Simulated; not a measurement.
# Lattice dynamics of EuZn (Pm-3m)

Aim: the vibrations of EuZn (Pm-3m), their spectra, and whether the structure is stable.

Method: DFT PBEsol, scalar-relativistic, plane waves, PAW.

Report form: the programs' logs are mostly left out.

In doubt: warnings of the run leave room for a lower electronic state (step 3), so energies may not be the lowest and differences between runs may mislead.

## Step 1: The starting structure

The structure is cubic, space group Pm-3m (No. 221). The conventional cell has a = 3.808 Å, b = 3.808 Å, c = 3.808 Å, α = 90.00°, β = 90.00°, γ = 90.00°. Nearest to Eu lie 8 Zn at 3.30 Å. Nearest to Zn lie 8 Eu at 3.30 Å. Farther neighbours are not listed.

## Step 2: A magnetic order at the starting cell, 2 atoms

Phonons depend on the magnetic state, so simple orders are compared first, at the starting cell. This run starts ferromagnetic.

input.yaml

```yaml
crystal:
  lattice:
    - [3.808, 0.0, 0.0]
    - [0.0, 3.808, 0.0]
    - [0.0, 0.0, 3.808]
  atoms:
    - { symbol: Eu, position: [0.0, 0.0, 0.0], spin: 7.0 }
    - { symbol: Zn, position: [0.5, 0.5, 0.5] }
kpoints:
  mp_grid: { grid: [8, 8, 8] }
hamiltonian:
  xc: pbesol
scf:
  occupations: { method: gaussian, width: 0.05 }
  max_iter: 100
output:
  forces: true
  stress: true
  eigenvalues: true
  populations: true
magnetization:
  spin_polarized: true
```

Launch:

```
$ dft run input.yaml --threads 8 --pin off --max-ram 14336MiB --backend cpu --events-out ev --progress --plain --runs-dir out
```

It took 2.4 s on 8 threads of Intel Xeon Platinum 8488C (Sapphire Rapids), shared host; peak memory 0.52 GiB.

Numbers from this step:

* magnetization: 7.103 μB
* absolute magnetization: 7.105 μB
* site moments: 6.810, 0.05147 μB
* pressure: -3.909 GPa
* volume per atom: 27.61 Å³
* gap on the k-mesh: 0 eV

The cell carries a net spin moment of 7.10 μB and an absolute one of 7.11 μB.

## Step 3: A magnetic order at the starting cell, 4 atoms

Phonons depend on the magnetic state, so simple orders are compared first, at the starting cell. This run starts antiferromagnetic, q = (0.5, 0.5, 0.5).

System of this step: EuZn (Pm-3m). The structure is cubic, space group Pm-3m (No. 221). The conventional cell has a = 3.808 Å, b = 3.808 Å, c = 3.808 Å, α = 90.00°, β = 90.00°, γ = 90.00°. Nearest to Eu lie 8 Zn at 3.30 Å. Zn has 8 Eu at 3.30 Å nearest. Farther neighbours are not listed.

input.yaml, the sections that differ from step 2:

```yaml
crystal:
  lattice:
    - [3.808, 3.808, 0.0]
    - [3.808, 0.0, 3.808]
    - [3.808, 0.0, -3.808]
  atoms:
    - { symbol: Eu, position: [0.0, 0.0, 0.0], spin: 7.0 }
    - { symbol: Eu, position: [0.0, 0.5, 0.5], spin: -7.0 }
    - { symbol: Zn, position: [0.5, 0.25, 0.75] }
    - { symbol: Zn, position: [0.5, 0.75, 0.25] }
# kpoints, hamiltonian, scf, output, magnetization: as in step 2
```

Elapsed: 3.6 s, on 8 threads; peak memory 0.78 GiB.

The cell carries a net spin moment of 0.00 μB and an absolute one of 13.81 μB, so the moments cancel.

## Step 4: A magnetic order at the starting cell, 4 atoms (run 2)

Phonons depend on the magnetic state, so simple orders are compared first, at the starting cell. This run starts antiferromagnetic, q = (0, 0, 0.5).

input.yaml, the sections that differ from step 3:

```yaml
crystal:
  lattice:
    - [3.808, 0.0, 0.0]
    - [0.0, 3.808, 0.0]
    - [0.0, 0.0, 7.616]
  atoms:
    - { symbol: Eu, position: [0.0, 0.0, 0.0], spin: 7.0 }
    - { symbol: Eu, position: [0.0, 0.0, 0.5], spin: -7.0 }
    - { symbol: Zn, position: [0.5, 0.5, 0.25] }
    - { symbol: Zn, position: [0.5, 0.5, 0.75] }
kpoints:
  mp_grid: { grid: [8, 8, 4] }
# hamiltonian, scf, output, magnetization: as in step 3
```

It took 3.4 s on 8 threads; peak memory 0.82 GiB; 21 s of CPU time.

The cell carries a net spin moment of 0.00 μB and an absolute one of 14.08 μB, so the moments cancel.

## Step 5: The orders compared

An antiferromagnetic start is carried into the relaxation if it ends more than 3 meV per atom below the ferromagnetic start.

Numbers from this step:

* start carried on: ferromagnetic

Orders, by row:

```csv
starting order,atoms,energy from the first start (meV/atom),largest moment (μB),gap on mesh (eV),net moment of the cell (μB),order kept
ferromagnetic,2,0,6.81,0,7.1,yes
"antiferromagnetic, q = (0.5, 0.5, 0.5)",4,3.2,6.77,0,0,yes
"antiferromagnetic, q = (0, 0, 0.5)",4,0,6.8,0,0,yes
```

The start carried on is the ferromagnetic one.

## Step 6: Bringing the structure to rest

The cell and atoms are relaxed, since residual forces and stress would shift the frequencies.

System of this step: EuZn (Pm-3m). Symmetry: Pm-3m, No. 221, cubic system. The conventional cell has a = 3.808 Å, b = 3.808 Å, c = 3.808 Å, α = 90.00°, β = 90.00°, γ = 90.00°. Nearest to Eu lie 8 Zn at 3.30 Å. Nearest to Zn lie 8 Eu at 3.30 Å. Farther neighbours are not listed.

input.yaml, the sections that differ from step 4:

```yaml
crystal:
  lattice:
    - [3.808, 0.0, 0.0]
    - [0.0, 3.808, 0.0]
    - [0.0, 0.0, 3.808]
  atoms:
    - { symbol: Eu, position: [0.0, 0.0, 0.0], spin: 7.46 }
    - { symbol: Zn, position: [0.5, 0.5, 0.5] }
kpoints:
  mp_grid: { grid: [12, 12, 12] }
scf:
  occupations: { method: gaussian, width: 0.1 }
relax:
  adjacent_minimum: "off"
  f_tol: 0.005
  max_steps: 80
  cell: { stress_tol: 0.05 }
# hamiltonian, output, magnetization: as in step 4
```

The job ended after 8.9 s (8 threads; peak memory 0.65 GiB; 57 s of CPU time).

Relaxation path:

```csv
step,energy less that of the first step (eV),largest force component (eV/Å),pressure (GPa),volume (Å³)
1,0.0000,0.0000,-3.89,55.22
2,-0.0847,0.0000,-1.25,50.30
3,-0.0919,0.0000,0.32,48.28
4,-0.0921,0.0000,-0.02,48.68
5*,-0.0894,0.0000,-0.04,48.68
```

Relaxation steps marked * repeat the geometry before them on a plane-wave basis chosen anew for their cell, so energy and pressure can jump there.

The run keeps the 48 symmetry operations that it works with, so distortions that break them were not tested.

```csv
"conventional cell, symmetrised",before,after,change
a (Å),3.808,3.651,-4.1 %
b (Å),3.808,3.651,-4.1 %
c (Å),3.808,3.651,-4.1 %
volume (Å³/atom),27.61,24.34,-11.8 %
```

The relaxed structure:

```cif
data_structure
_symmetry_space_group_name_H-M 'P 1'
_symmetry_Int_Tables_number 1
_cell_length_a 3.6513
_cell_length_b 3.6513
_cell_length_c 3.6513
_cell_angle_alpha 90.000
_cell_angle_beta 90.000
_cell_angle_gamma 90.000
_cell_volume 48.68
loop_
_atom_site_label
_atom_site_type_symbol
_atom_site_fract_x
_atom_site_fract_y
_atom_site_fract_z
_atom_site_occupancy
Eu1 Eu 0.00000 0.00000 0.00000 1
Zn2 Zn 0.50000 0.50000 0.50000 1
```

Numbers from this step:

- magnetization: 7.030 μB
- absolute magnetization: 7.031 μB
- site moments: 6.742, 0.04490 μB
- pressure: -0.03745 GPa
- volume per atom: 24.34 Å³

In this step the volume went from 27.61 to 24.34 Å³/atom.

## Step 7: Relaxation

The relaxation is repeated from its end on the same settings, as a check that it has come to rest.

input.yaml, the sections that differ from step 6:

```yaml
crystal:
  lattice:
    - [3.6512996701, 0.0, 0.0]
    - [0.0, 3.6512996701, 0.0]
    - [0.0, 0.0, 3.6512996701]
  atoms:
    - { symbol: Eu, position: [0.0, 0.0, 0.0], spin: 7.42 }
    - { symbol: Zn, position: [0.5, 0.5, 0.5] }
# kpoints, hamiltonian, scf, output, magnetization, relax: as in step 6
```

Wall time 3.4 s (8 threads); peak memory 0.61 GiB; 21 s of CPU time.

Little changed from the start: no atom moved by 0.005 Å and no cell edge by 0.1 %.

In this step the volume went from 24.34 to 24.34 Å³/atom.

## Step 8: Relaxing to small forces for the phonons

Phonons need a cell at rest on their own settings, so the relaxation is repeated with tight tolerances on forces and stress, using the mesh and the filling of the phonon run that follows.

input.yaml, the sections that differ from step 7:

```yaml
scf:
  occupations: { method: gaussian, width: 0.15 }
relax:
  adjacent_minimum: "off"
  f_tol: 0.001
  max_steps: 60
  cell: { stress_tol: 0.01 }
# crystal, kpoints, hamiltonian, output, magnetization: as in step 7
```

It took 5.3 s on 8 threads; peak memory 0.61 GiB.

Little changed from the start: no atom moved by 0.005 Å and no cell edge by 0.1 %.

Numbers from this step:

* magnetization: 7.017 μB
* absolute magnetization: 7.019 μB
* site moments: 6.736, 0.04233 μB
* pressure: -0.004925 GPa
* volume per atom: 24.31 Å³

The forces vanish by symmetry and the pressure is -0.005 GPa, within the tolerances set. The cell now holds 24.31 Å³/atom.

## Step 9: Modes at Γ

The zone centre comes first: it holds the modes that light can see, as far as symmetry allows. No field response is asked, since the mesh shows no gap.

input.yaml, the sections that differ from step 8:

```yaml
crystal:
  lattice:
    - [3.649816077, 0.0, 0.0]
    - [0.0, 3.649816077, 0.0]
    - [0.0, 0.0, 3.649816077]
  atoms:
    - { symbol: Eu, position: [0.0, 0.0, 0.0], spin: 7.41 }
    - { symbol: Zn, position: [0.5, 0.5, 0.5] }
output:
  eigenvalues: true
  populations: true
phonons:
  method: dfpt
# kpoints, hamiltonian, scf, magnetization: as in step 8
# relax: removed
```

Elapsed: 15 s, on 8 threads; peak memory 1.4 GiB; 95 s of CPU time.

This step gave:

| Item | Value |
| --- | --- |
| sum-rule residual before enforcement | 1.86e-5 eV/Å² |
| point group | m-3m |
| highest optical mode at the zone centre (no LO-TO term) | 128.0 cm⁻¹ |
| lowest optical zone-centre mode | 128.0 cm⁻¹ |

Patterns of degenerate modes are one choice out of their space. Modes at Γ, with each element's share of the kinetic energy:

```csv
mode,frequency (cm⁻¹),symmetry,Eu %,Zn %
1,0.0,acoustic,70,30
2,0.0,acoustic,70,30
3,0.0,acoustic,70,30
4,128.0,T1u,30,70
5,128.0,T1u,30,70
6,128.0,T1u,30,70
```

Displacements in mode 5 (128.0 cm⁻¹), the largest set to 1:
```
Eu1 -0.43  0.00  0.00
Zn2  1.00  0.00  0.00
```

Before it was imposed, the acoustic sum rule was missed by 1.9e-5 eV/Å². Small misses are needed for a sound result but don't prove that mesh and cutoff are converged. The lowest optical mode is real, 128 cm⁻¹.

## Step 10: Phonons on a q mesh

Stability and thermal properties need the whole zone. Linear response on a 4×4×4 q mesh gives force constants as far as a supercell of that size would.

input.yaml, as its differences from that of step 9:

```diff
@@ -21 +21,8 @@
   method: dfpt
+  qmesh: [4, 4, 4]
+  temperatures: { t_max: 1000, t_step: 50 }
+  qpath:
+    path:
+      - [[0.0, 0.0, 0.0], [0.0, 0.5, 0.0], [0.5, 0.5, 0.0], [0.0, 0.0, 0.0], [0.5, 0.5, 0.5], [0.0, 0.5, 0.0]]
+      - [[0.5, 0.5, 0.5], [0.5, 0.5, 0.0]]
+    npoints: 10
```

The job ended after 5.4 min (8 threads; peak memory 5.2 GiB; 39 min of CPU time).

This step gave:

* sum-rule residual before enforcement: 3.05e-5 eV/Å²
* lowest frequency on the path: 0 cm⁻¹
* highest frequency on the path or at a solved wavevector: 128 cm⁻¹
* mean frequency: 86.9 cm⁻¹
* Debye temperature (second moment): 170 K
* logarithmic mean frequency: 81.4 cm⁻¹
* lowest mode on the q mesh (acoustic modes at Γ apart): 34.61 cm⁻¹
* zero-point energy per atom: 16.16 meV
* heat capacity at 300 K: 24.55 J/(mol atoms K)
* vibrational entropy at 300 K: 48.59 J/(mol atoms K)

Frequencies (cm⁻¹) solved at each irreducible wavevector; negative means imaginary. Frequencies by wavevector, by row:

| q in reciprocal lattice units | star | mode 1 | mode 2 | mode 3 | mode 4 | mode 5 | mode 6 |
| --- | --- | --- | --- | --- | --- | --- | --- |
| 0 0 0 | 1 | 0 | 0 | 0 | 128 | 128 | 128 |
| 0 0 0.25 | 6 | 47.1 | 47.1 | 60.3 | 117.8 | 122.3 | 122.3 |
| 0 0 -0.5 | 3 | 72.7 | 72.7 | 91 | 94.1 | 113.6 | 113.6 |
| 0 0.25 0.25 | 12 | 36.9 | 57.6 | 86.9 | 102.9 | 117.9 | 122.1 |
| 0 0.25 -0.5 | 12 | 48 | 64.4 | 69.1 | 110.8 | 114 | 116.4 |
| 0 -0.5 -0.5 | 3 | 34.6 | 34.6 | 57.7 | 112.3 | 112.3 | 113.3 |
| 0.25 0.25 0.25 | 8 | 60 | 60 | 72.5 | 109.1 | 115.8 | 115.8 |
| 0.25 0.25 -0.5 | 12 | 45.2 | 70.5 | 83.3 | 105.3 | 106.1 | 115.1 |
| 0.25 -0.5 -0.5 | 6 | 59.8 | 59.8 | 75.7 | 104 | 107.3 | 107.3 |
| -0.5 -0.5 -0.5 | 1 | 88.3 | 88.3 | 88.3 | 95.1 | 95.1 | 95.1 |

Interpolated from a 4×4×4 q mesh. The phonon branches at the labelled points (cm⁻¹):

| point | branch 1 | branch 2 | branch 3 | branch 4 | branch 5 | branch 6 |
| --- | --- | --- | --- | --- | --- | --- |
| Γ | 0 | 0 | 0 | 128 | 128 | 128 |
| halfway | 47 | 47 | 60 | 118 | 122 | 122 |
| X | 73 | 73 | 91 | 94 | 114 | 114 |
| halfway | 48 | 64 | 69 | 111 | 114 | 116 |
| M | 35 | 35 | 58 | 112 | 112 | 113 |
| halfway | 37 | 58 | 87 | 103 | 118 | 122 |
| Γ | 0 | 0 | 0 | 128 | 128 | 128 |
| halfway | 60 | 60 | 72 | 109 | 116 | 116 |
| R | 88 | 88 | 88 | 95 | 95 | 95 |
| halfway | 45 | 70 | 83 | 105 | 106 | 115 |
| X | 73 | 73 | 91 | 94 | 114 | 114 |
| jump to R | 88 | 88 | 88 | 95 | 95 | 95 |
| halfway | 60 | 60 | 76 | 104 | 107 | 107 |
| M | 35 | 35 | 58 | 112 | 112 | 113 |

The phonon density of states has structure finer than the step of the table below, so its rows give means over 5 cm⁻¹, whole bins alone (the curve runs from 0.5 to 128 cm⁻¹). Peaks (cm⁻¹: height): 45.5: 0.0809, 61.5: 0.0844, 107.5: 0.171, 113.5: 0.212, 117.5: 0.178.

Tetrahedra on a 20×20×20 mesh, mean over bins of 1 cm-1. Interpolated from a 4×4×4 q mesh. Phonon density of states against wavenumber; means over each step:

```csv
wavenumber (cm⁻¹),phonon density of states (1/cm⁻¹/cell)
5,7.0e-5
10,4.7e-4
15,0.00122
20,0.00245
25,0.00421
30,0.00692
35,0.0141
40,0.0425
45,0.0731
50,0.0478
55,0.0440
60,0.0671
65,0.0667
70,0.0631
75,0.0583
80,0.0575
85,0.0419
90,0.00851
95,0.00713
100,0.0268
105,0.117
110,0.134
115,0.175
120,0.0993
125,0.0391
```

The partial phonon density of states has structure finer than the step of the table below, so its rows give means over 5 cm⁻¹, whole bins alone (the curve runs from -10 to 142 cm⁻¹). Peaks (cm⁻¹: height): Eu 44.4: 0.0446, 61.6: 0.0553, 110.3: 0.0416; Zn 44.4: 0.0274, 114.1: 0.130.

Phonopy on the run's constants, 15x15x15 mesh, Gaussian sigma 2.0 cm-1. Interpolated from a 4×4×4 q mesh. The partial phonon density of states by wavenumber; means over each step; values in 1/cm⁻¹/cell:

| wavenumber (cm⁻¹) | Eu | Zn |
| --- | --- | --- |
| -5 | 1.2e-5 | 6.1e-6 |
| 0 | 9.8e-5 | 4.1e-5 |
| 5 | 1.5e-5 | 8.3e-6 |
| 10 | 3.9e-4 | 1.7e-4 |
| 15 | 0.00106 | 4.5e-4 |
| 20 | 0.00165 | 7.0e-4 |
| 25 | 0.00322 | 0.00137 |
| 30 | 0.00492 | 0.00216 |
| 35 | 0.0109 | 0.00625 |
| 40 | 0.0266 | 0.0172 |
| 45 | 0.0415 | 0.0254 |
| 50 | 0.0312 | 0.0175 |
| 55 | 0.0309 | 0.0150 |
| 60 | 0.0495 | 0.0154 |
| 65 | 0.0514 | 0.0151 |
| 70 | 0.0477 | 0.0147 |
| 75 | 0.0454 | 0.0123 |
| 80 | 0.0460 | 0.0104 |
| 85 | 0.0344 | 0.00556 |
| 90 | 0.0104 | 0.00314 |
| 95 | 0.00331 | 0.00610 |
| 100 | 0.00869 | 0.0257 |
| 105 | 0.0279 | 0.0773 |
| 110 | 0.0412 | 0.101 |
| 115 | 0.0398 | 0.122 |
| 120 | 0.0286 | 0.0728 |
| 125 | 0.0118 | 0.0285 |
| 130 | 0.00153 | 0.00364 |
| 135 | 9.0e-6 | 2.4e-5 |

Second derivatives of the energy by pair, one row for each kind of neighbour of each atom listed. Each entry sums the pair over the periodic images of the supercell that the q mesh stands for, and in a polar crystal it holds the long-range dipole part too. Force constants by pair, by row:

```
atom  neighbour  distance (Å)  third of the trace (eV/Å²)  along the pair's line (eV/Å²)
 Eu1     itself             0                       3.631                              –
 Eu1         Zn         3.161                     -0.3168                        -0.8879
 Eu1         Eu          3.65                      -0.107                        -0.4858
 Eu1         Eu         5.162                      0.0182                         0.0291
 Eu1         Zn         6.053                     -0.0121                        -0.0333
 Eu1         Eu         6.322                     -0.0514                        -0.1369
 Eu1         Eu           7.3                     -0.0251                        -0.0676
 Zn2     itself             0                       2.453                              –
 Zn2         Eu         3.161                     -0.3168                        -0.8879
 Zn2         Zn          3.65                      0.0925                         0.3043
 Zn2         Zn         5.162                     -0.0086                        -0.0181
 Zn2         Eu         6.053                     -0.0121                        -0.0333
 Zn2         Zn         6.322                     -0.0162                        -0.0426
 Zn2         Zn           7.3                     -0.0208                        -0.0446
```

Harmonic thermodynamic functions per atom, from the density of states. Interpolated from a 4×4×4 q mesh. Thermodynamic functions, by row:

```
T (K)  F_vib (meV/atom)  S (J/mol-atom/K)  C_V (J/mol-atom/K)
    0             16.16                 0                   0
   50             14.49             9.603               15.19
  100              5.92              22.7               21.72
  200            -26.73             38.73               24.07
  300             -72.3             48.59               24.55
  400            -126.5             55.68               24.72
  500            -187.2             61.21                24.8
  600            -253.1             65.73               24.84
  700            -323.2             69.56               24.87
  800            -397.1             72.89               24.89
  900            -474.2             75.82                24.9
 1000            -554.1             78.44               24.91
```

Harmonic mean-square displacement, third of the trace. Interpolated from a 4×4×4 q mesh. Mean square displacements, by row:

```csv
T (K),Eu1 U_eq (Å²),Zn2 U_eq (Å²)
0,0.00166,0.003
100,0.00437,0.00658
300,0.01241,0.01814
600,0.02468,0.03598
```

Symmetry leaves 10 wavevectors to solve. The lowest mode among them, the acoustic zeros apart, lies at q = (0, -0.5, -0.5) and is real, 34.6 cm⁻¹.

## Step 11: Outcome

```json
{
 "space group after relaxation (within 0.01 Å)": "Pm-3m",
 "volume per atom": "24.3 Å³",
 "electronic character": "no gap on this mesh",
 "highest optical mode at the zone centre (no LO-TO term)": "128 cm⁻¹",
 "lowest optical zone-centre mode": "128 cm⁻¹",
 "lowest mode on the q mesh (acoustic modes at Γ apart)": "34.6 cm⁻¹",
 "highest frequency on the path or at a solved wavevector": "128 cm⁻¹",
 "zero-point energy per atom": "16.2 meV",
 "heat capacity at 300 K": "24.5 J/(mol atoms K)",
 "vibrational entropy at 300 K": "48.6 J/(mol atoms K)",
 "Debye temperature (second moment)": "170 K",
 "imaginary modes on the 4×4×4 q mesh": "none",
 "net magnetic moment of the cell as run": "7.02 μB"
}
```

**Reading.** The structure is a minimum as far as tested: no mode is imaginary at the 10 irreducible wavevectors of the 4×4×4 mesh, and the softest away from the acoustic zeros lies at 35 cm⁻¹. The optical modes at Γ form one degenerate level at 128 cm⁻¹. The highest mode in this list at Γ, 128.0 cm⁻¹, has its largest share on Zn (70 % of the kinetic energy). The magnetic state is the one that the run reached from its starting moments; a lower one was not ruled out. With no gap, or one that is small against the smearing, the frequencies hang on the k mesh and the smearing, most of all near Kohn anomalies. The 4f shell is treated without a U, so valence and screening may be off. Spin-orbit coupling is left out, which can matter for the heavy elements here. These are harmonic frequencies at zero temperature: anharmonic shifts, linewidths and thermal expansion are left out.

[Logs are printed without paths, hosts, clocks, repeated set-up lines and the standing remarks that a program may print on its own settings, such as how far it seeks lower states.]

[Hosts, paths, dates, database ids (printed as entryN), source tags and the programs' standing remarks are cut or masked in the printed files.]
